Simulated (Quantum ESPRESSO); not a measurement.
# CsLiMoO4 (F-43m): modes at Γ and the response to a field

Aim: the zone-centre modes of CsLiMoO4 (F-43m).

Method: DFT LDA, scalar-relativistic, plane waves, PseudoDojo norm-conserving pseudopotentials, in Quantum ESPRESSO 7.5.

### 1. Set-up

Symmetry: F-43m, No. 216, cubic system. Conventional cell: a = 8.392 Å, b = 8.392 Å, c = 8.392 Å, α = 90.00°, β = 90.00°, γ = 90.00°. Nearest to Cs lie 12 O at 3.49 Å. Nearest to Li lie 4 O at 1.87 Å. Nearest to Mo lie 4 O at 1.76 Å. Nearest to O lie 1 Mo at 1.76 Å and 1 Li at 1.87 Å and 3 Cs at 3.49 Å. Farther neighbours and most contacts between anions are not listed.

### 2. A probe with smearing

A cheap run with smearing and empty bands tells whether the crystal has a gap, which decides between fixed occupations and smearing later on.

Contents of probe.in:

```
&CONTROL
  calculation = 'scf'
  prefix      = 'x'
  outdir      = './tmp'
  pseudo_dir  = './pseudo'
  tprnfor     = .true.
  tstress     = .true.
  verbosity   = 'high'
/
&SYSTEM
  ibrav       = 0
  nat         = 7
  ntyp        = 4
  ecutwfc     = 84.0
  occupations = 'smearing'
  smearing    = 'gaussian'
  degauss     = 0.01
/
&ELECTRONS
  conv_thr         = 1.0d-07
  mixing_beta      = 0.7
  electron_maxstep = 100
/
ATOMIC_SPECIES
 Cs    132.9055  Cs.upf
 Li      6.9400  Li.upf
 Mo     95.9500  Mo.upf
 O      15.9990  O.upf
CELL_PARAMETERS angstrom
    -4.196030970    0.000000000    4.196030970
     0.000000000    4.196030970    4.196030970
    -4.196030970    4.196030970    0.000000000
ATOMIC_POSITIONS crystal
 Cs     0.750000000   0.750000000   0.750000000
 Li     0.500000000   0.500000000   0.500000000
 Mo     0.250000000   0.250000000   0.250000000
 O      0.886367480   0.371210840   0.371210840
 O      0.371210840   0.886367480   0.371210840
 O      0.371210840   0.371210840   0.371210840
 O      0.371210840   0.371210840   0.886367480
K_POINTS automatic
 4 4 4 0 0 0
```

Run with:

```
$ OMP_NUM_THREADS=1 mpirun -n 4 pw.x -nk 4 -in probe.in > probe.out
```

The log of the run:

```text
[banners, grids, parts of the stress and lines that vanish by symmetry left out]
Program PWSCF v.7.5
     Message from routine setup:
     using ibrav=0 with symmetry is DISCOURAGED, use correct ibrav instead
[...]
kinetic-energy cutoff     =      84.0000  Ry
     charge density cutoff     =     336.0000  Ry
     scf convergence threshold =      1.0E-07
[...]
Exchange-correlation= SLA  PW   NOGX NOGC
                           (   1   4   0   0   0   0   0)
[...]
24 Sym. Ops. (no inversion) found
[...]
(     0          1          0      )
                  (     0          0          1      )
[...]
(  0.0000000  1.0000000  0.0000000 )
                  ( -0.0000000 -0.0000000  1.0000000 )
[...]
(     1          0         -1      )
                  (     0          0         -1      )
[...]
number of k points=     8  Gaussian smearing, width (Ry)=  0.0100
[...]
End of self-consistent calculation
[...]
the Fermi energy is     5.4839 ev
!    total energy              =    -334.37258133 Ry
[...]
convergence has been achieved in   9 iterations
[...]
atom    1 type  1   force =     0.00000000   -0.00000000   -0.00000000
     atom    2 type  2   force =     0.00000000    0.00000000    0.00000000
     atom    3 type  3   force =     0.00000000    0.00000000   -0.00000000
     atom    4 type  4   force =    -0.00147691   -0.00147691    0.00147691
     atom    5 type  4   force =     0.00147691    0.00147691    0.00147691
     atom    6 type  4   force =     0.00147691   -0.00147691   -0.00147691
     atom    7 type  4   force =    -0.00147691    0.00147691   -0.00147691
[...]
Total force =     0.005116     Total SCF correction =     0.000609
[...]
total   stress  (Ry/bohr**3)                   (kbar)     P=      -20.13
[...]
XML data file, charge density, pseudopotentials, collected wavefunctions

   JOB DONE.
```

Run time: 25 s. Hardware: 4 MPI ranks of Arm Neoverse V1, shared host; 99 s of CPU time.

Read from the output:

```yaml
volume_per_atom: 21.11 Å³
pressure: -2.013 GPa
gap_on_the_k_mesh: 4.433 eV
```

A gap of 4.4 eV opens on this mesh, so the crystal is taken as an insulator; the start stands at -2.0 GPa.

### 3. Relaxing the cell and atoms

The relaxation runs at a cutoff a fifth above that of the response, since stress converges more slowly with the basis than frequencies do. Forces and stress are brought to rest with tight thresholds.

Contents of relax.in:

```
&CONTROL
  calculation   = 'vc-relax'
  prefix        = 'x'
  outdir        = './tmp'
  pseudo_dir    = './pseudo'
  tprnfor       = .true.
  tstress       = .true.
  forc_conv_thr = 2.0d-05
  etot_conv_thr = 1.0d-07
  nstep         = 40
/
&SYSTEM
  ibrav       = 0
  nat         = 7
  ntyp        = 4
  ecutwfc     = 101
  occupations = 'fixed'
  nbnd        = 27
/
&ELECTRONS
  conv_thr         = 1.0d-11
  mixing_beta      = 0.7
  electron_maxstep = 100
/
&IONS
/
&CELL
  press_conv_thr = 0.2
/
ATOMIC_SPECIES
 Cs    132.9055  Cs.upf
 Li      6.9400  Li.upf
 Mo     95.9500  Mo.upf
 O      15.9990  O.upf
CELL_PARAMETERS angstrom
    -4.196030970    0.000000000    4.196030970
     0.000000000    4.196030970    4.196030970
    -4.196030970    4.196030970    0.000000000
ATOMIC_POSITIONS crystal
 Cs     0.750000000   0.750000000   0.750000000
 Li     0.500000000   0.500000000   0.500000000
 Mo     0.250000000   0.250000000   0.250000000
 O      0.886367480   0.371210840   0.371210840
 O      0.371210840   0.886367480   0.371210840
 O      0.371210840   0.371210840   0.371210840
 O      0.371210840   0.371210840   0.886367480
K_POINTS automatic
 4 4 4 0 0 0
```

Run with:

```
$ OMP_NUM_THREADS=1 mpirun -n 4 pw.x -nk 4 -in relax.in > relax.out
```

The log of the run:

```text
[banners, grids, parts of the stress and lines that vanish by symmetry left out]
[banner, memory and clock lines left out]
Program PWSCF v.7.5

[...]
kinetic-energy cutoff     =     101.0000  Ry
     charge density cutoff     =     404.0000  Ry
     scf convergence threshold =      1.0E-11
[...]
energy convergence thresh.=      1.0E-07
     force convergence thresh. =      2.0E-05
     press convergence thresh. =      2.0E-01
     Exchange-correlation= SLA  PW   NOGX NOGC
                           (   1   4   0   0   0   0   0)
[...]
24 Sym. Ops. (no inversion) found
[...]
number of k points=     8
[...]
End of self-consistent calculation
[...]
highest occupied, lowest unoccupied level (ev):     1.7321    6.1647
!    total energy              =    -334.37268961 Ry
[...]
convergence has been achieved in  17 iterations
[...]
atom    1 type  1   force =     0.00000000    0.00000000    0.00000000
     atom    2 type  2   force =     0.00000000    0.00000000    0.00000000
     atom    3 type  3   force =     0.00000000    0.00000000    0.00000000
     atom    4 type  4   force =    -0.00149501   -0.00149501    0.00149501
     atom    5 type  4   force =     0.00149501    0.00149501    0.00149501
     atom    6 type  4   force =     0.00149501   -0.00149501   -0.00149501
     atom    7 type  4   force =    -0.00149501    0.00149501   -0.00149501
     Total force =     0.005179     Total SCF correction =     0.000003
[...]
total   stress  (Ry/bohr**3)                   (kbar)     P=      -19.88
[...]
number of bfgs steps    =   0
[...]
CELL_PARAMETERS (angstrom)
[...]
ATOMIC_POSITIONS (crystal)
Cs               0.7500000000        0.7500000000        0.7500000000
Li               0.5000000000        0.5000000000        0.5000000000
Mo               0.2500000000        0.2500000000        0.2500000000
O                0.8866502912        0.3711165696        0.3711165696
[...]
New effective cutoffs (rho, wfc):  406.48  101.66
[...]
End of self-consistent calculation
[...]
highest occupied, lowest unoccupied level (ev):     1.8049    6.3088
!    total energy              =    -334.37367794 Ry
[...]
convergence has been achieved in  12 iterations
[...]
atom    1 type  1   force =     0.00000000    0.00000000   -0.00000000
     atom    2 type  2   force =     0.00000000   -0.00000000    0.00000000
     atom    3 type  3   force =     0.00000000    0.00000000   -0.00000000
     atom    4 type  4   force =     0.00580651    0.00580651   -0.00580651
     atom    5 type  4   force =    -0.00580651   -0.00580651   -0.00580651
     atom    6 type  4   force =    -0.00580651    0.00580651    0.00580651
     atom    7 type  4   force =     0.00580651   -0.00580651    0.00580651
     Total force =     0.020114     Total SCF correction =     0.000004
[...]
total   stress  (Ry/bohr**3)                   (kbar)     P=      -10.02
[...]
number of bfgs steps    =   1
[...]
CELL_PARAMETERS (angstrom)
[...]
ATOMIC_POSITIONS (crystal)
[...]
New effective cutoffs (rho, wfc):  411.81  102.99
[...]
End of self-consistent calculation
[...]
highest occupied, lowest unoccupied level (ev):     1.9572    6.4876
!    total energy              =    -334.37510204 Ry
[...]
convergence has been achieved in  11 iterations
[...]
total   stress  (Ry/bohr**3)                   (kbar)     P=        3.00
[...]
number of bfgs steps    =   3
[...]
CELL_PARAMETERS (angstrom)
[...]
ATOMIC_POSITIONS (crystal)
[...]
New effective cutoffs (rho, wfc):  417.69  104.46
[...]
End of self-consistent calculation
[...]
highest occupied, lowest unoccupied level (ev):     2.1353    6.6226
!    total energy              =    -334.37598232 Ry
[...]
convergence has been achieved in   9 iterations
[...]
Total force =     0.001751     Total SCF correction =     0.000006
[...]
total   stress  (Ry/bohr**3)                   (kbar)     P=        0.62
[...]
number of bfgs steps    =   4
[...]
CELL_PARAMETERS (angstrom)
[...]
ATOMIC_POSITIONS (crystal)
[...]
New effective cutoffs (rho, wfc):  417.58  104.43
[...]
End of self-consistent calculation
[...]
highest occupied, lowest unoccupied level (ev):     2.1323    6.6150
!    total energy              =    -334.37598388 Ry
[...]
convergence has been achieved in   9 iterations
[...]
Total force =     0.000013     Total SCF correction =     0.000001
[...]
total   stress  (Ry/bohr**3)                   (kbar)     P=        0.00
[...]
number of bfgs steps    =   5
[...]
small trust_radius: resetting bfgs history
[...]
CELL_PARAMETERS (angstrom)
[...]
ATOMIC_POSITIONS (crystal)
[...]
New effective cutoffs (rho, wfc):  417.58  104.43
[...]
End of self-consistent calculation
[...]
highest occupied, lowest unoccupied level (ev):     2.1323    6.6149
!    total energy              =    -334.37598388 Ry
[...]
convergence has been achieved in   5 iterations
[...]
atom    7 type  4   force =    -0.00000068    0.00000068   -0.00000068
     Total force =     0.000002     Total SCF correction =     0.000000
[...]
total   stress  (Ry/bohr**3)                   (kbar)     P=       -0.00
[...]
bfgs converged in   7 scf cycles and   6 bfgs steps
[...]
End of BFGS Geometry Optimization
     Final enthalpy           =    -334.3759838769 Ry
     File ./tmp/x.bfgs deleted, as requested
[...]
CELL_PARAMETERS (angstrom)
[...]
ATOMIC_POSITIONS (crystal)
[...]
O                0.3727156598        0.3727156598        0.3727156598
O                0.3727156598        0.3727156598        0.8818530205
[...]
Final scf calculation at the relaxed structure.
[...]
kinetic-energy cutoff     =     101.0000  Ry
     charge density cutoff     =     404.0000  Ry
     scf convergence threshold =      1.0E-13
[...]
press convergence thresh. =      2.0E-01
     Exchange-correlation= SLA  PW   NOGX NOGC
                           (   1   4   0   0   0   0   0)
[...]
24 Sym. Ops. (no inversion) found
[...]
number of k points=     8
[...]
End of self-consistent calculation
[...]
highest occupied, lowest unoccupied level (ev):     2.1323    6.6149
!    total energy              =    -334.37597288 Ry
[...]
convergence has been achieved in  20 iterations
[...]
atom    1 type  1   force =     0.00000000    0.00000000    0.00000000
     atom    2 type  2   force =     0.00000000    0.00000000    0.00000000
     atom    3 type  3   force =     0.00000000    0.00000000   -0.00000000
     atom    4 type  4   force =    -0.00000027   -0.00000027    0.00000027
     atom    5 type  4   force =     0.00000027    0.00000027    0.00000027
     atom    6 type  4   force =     0.00000027   -0.00000027   -0.00000027
     atom    7 type  4   force =    -0.00000027    0.00000027   -0.00000027
     Total force =     0.000001     Total SCF correction =     0.000000
[...]
total   stress  (Ry/bohr**3)                   (kbar)     P=       -0.01
[...]
XML data file, charge density, pseudopotentials, collected wavefunctions
```

Elapsed: 3.8 min, on 4 MPI ranks; 15 min of CPU time.

The steps of the relaxation:

| step | energy less that of the first step (eV) | largest force (eV/Å) | pressure (GPa) | volume (Å³) |
| --- | --- | --- | --- | --- |
| 1 | 0.0000 | 0.0666 | -1.99 | 147.76 |
| 2 | -0.0134 | 0.2586 | -1.00 | 146.26 |
| 3 | -0.0328 | 0.3373 | -0.15 | 143.43 |
| 4 | -0.0443 | 0.1194 | 0.30 | 140.27 |
| 5 | -0.0448 | 0.0225 | 0.06 | 140.41 |
| 6 | -0.0448 | 0.0002 | 0.00 | 140.47 |
| 7 | -0.0448 | 0.0000 | 0.00 | 140.47 |
| 8 | -0.0447 | 0.0000 | 0.00 | 140.47 |

| conventional cell, symmetrised | before | after | change |
| --- | --- | --- | --- |
| a (Å) | 8.392 | 8.252 | -1.7 % |
| b (Å) | 8.392 | 8.252 | -1.7 % |
| c (Å) | 8.392 | 8.252 | -1.7 % |
| volume (Å³/atom) | 21.11 | 20.07 | -4.9 % |

The atoms that moved most (Å, as changes of fractional coordinates times the final cell):

| atom | dx | dy | dz | length |
| --- | --- | --- | --- | --- |
| O6 | -0.012 | 0.012 | 0.012 | 0.022 |
| O5 | -0.012 | -0.012 | -0.012 | 0.022 |
| O7 | 0.012 | -0.012 | 0.012 | 0.022 |
| O4 | 0.012 | 0.012 | -0.012 | 0.022 |

The last row of the table of steps is pw.x's closing run on a basis chosen anew for the final cell, so its energy can jump.

Numbers from this step:

| Property | Result |
| --- | --- |
| volume per atom | 20.07 Å³ |
| pressure | -0.001 GPa |
| gap on the k-mesh | 4.483 eV |

The volume changes by -4.9 % from the cell with which this run began.

### 4. Self-consistent run for the response

Perturbation theory inherits every error of the wavefunctions, so the threshold is set near the limit of the arithmetic. With a gap, occupations are fixed, which also allows the response to an electric field.

Contents of scf.in:

```
&CONTROL
  calculation = 'scf'
  prefix      = 'x'
  outdir      = './tmp'
  pseudo_dir  = './pseudo'
  tprnfor     = .true.
  tstress     = .true.
/
&SYSTEM
  ibrav       = 0
  nat         = 7
  ntyp        = 4
  ecutwfc     = 84.0
  occupations = 'fixed'
  nbnd        = 27
/
&ELECTRONS
  conv_thr         = 1.0d-12
  mixing_beta      = 0.7
  electron_maxstep = 100
/
ATOMIC_SPECIES
 Cs    132.9055  Cs.upf
 Li      6.9400  Li.upf
 Mo     95.9500  Mo.upf
 O      15.9990  O.upf
CELL_PARAMETERS angstrom
    -4.125894309    0.000000000    4.125894309
     0.000000000    4.125894309    4.125894309
    -4.125894309    4.125894309    0.000000000
ATOMIC_POSITIONS crystal
 Cs     0.750000000   0.750000000   0.750000000
 Li     0.500000000   0.500000000   0.500000000
 Mo     0.250000000   0.250000000   0.250000000
 O      0.881853021   0.372715660   0.372715660
 O      0.372715660   0.881853021   0.372715660
 O      0.372715660   0.372715660   0.372715660
 O      0.372715660   0.372715660   0.881853021
K_POINTS automatic
 4 4 4 0 0 0
```

Run with:

```
$ OMP_NUM_THREADS=1 mpirun -n 4 pw.x -nk 4 -in scf.in > scf.out
```

The log of the run:

```text
[banners, grids, parts of the stress and lines that vanish by symmetry left out]
[banner, memory and clock lines left out]
Program PWSCF v.7.5

[...]
kinetic-energy cutoff     =      84.0000  Ry
     charge density cutoff     =     336.0000  Ry
     scf convergence threshold =      1.0E-12
[...]
Exchange-correlation= SLA  PW   NOGX NOGC
                           (   1   4   0   0   0   0   0)
[...]
24 Sym. Ops. (no inversion) found
[...]
number of k points=     8
[...]
End of self-consistent calculation
[...]
highest occupied, lowest unoccupied level (ev):     2.1323    6.6150
!    total energy              =    -334.37586483 Ry
[...]
convergence has been achieved in  17 iterations
[...]
atom    1 type  1   force =     0.00000000    0.00000000    0.00000000
     atom    2 type  2   force =    -0.00000000    0.00000000   -0.00000000
     atom    3 type  3   force =     0.00000000    0.00000000    0.00000000
     atom    4 type  4   force =     0.00000256    0.00000256   -0.00000256
     atom    5 type  4   force =    -0.00000256   -0.00000256   -0.00000256
     atom    6 type  4   force =    -0.00000256    0.00000256    0.00000256
     atom    7 type  4   force =     0.00000256   -0.00000256    0.00000256
     Total force =     0.000009     Total SCF correction =     0.000001
[...]
total   stress  (Ry/bohr**3)                   (kbar)     P=       -0.20
[...]
XML data file, charge density, pseudopotentials, collected wavefunctions
```

Wall time 33 s (4 MPI ranks).

Read from the output:

* pressure: -0.02 GPa

The cell stands at -0.02 GPa, close enough for phonons.

(Part 1 of 3 ends here.)

[Host names and launcher messages were left out of these logs when they were recorded.]

[Logs are printed without paths, hosts, clocks, repeated set-up lines and the standing remarks that a program may print on its own settings, such as how far it seeks lower states.]

[Hosts, paths, dates, database ids (printed as entryN), source tags and the programs' standing remarks are cut or masked in the printed files.]
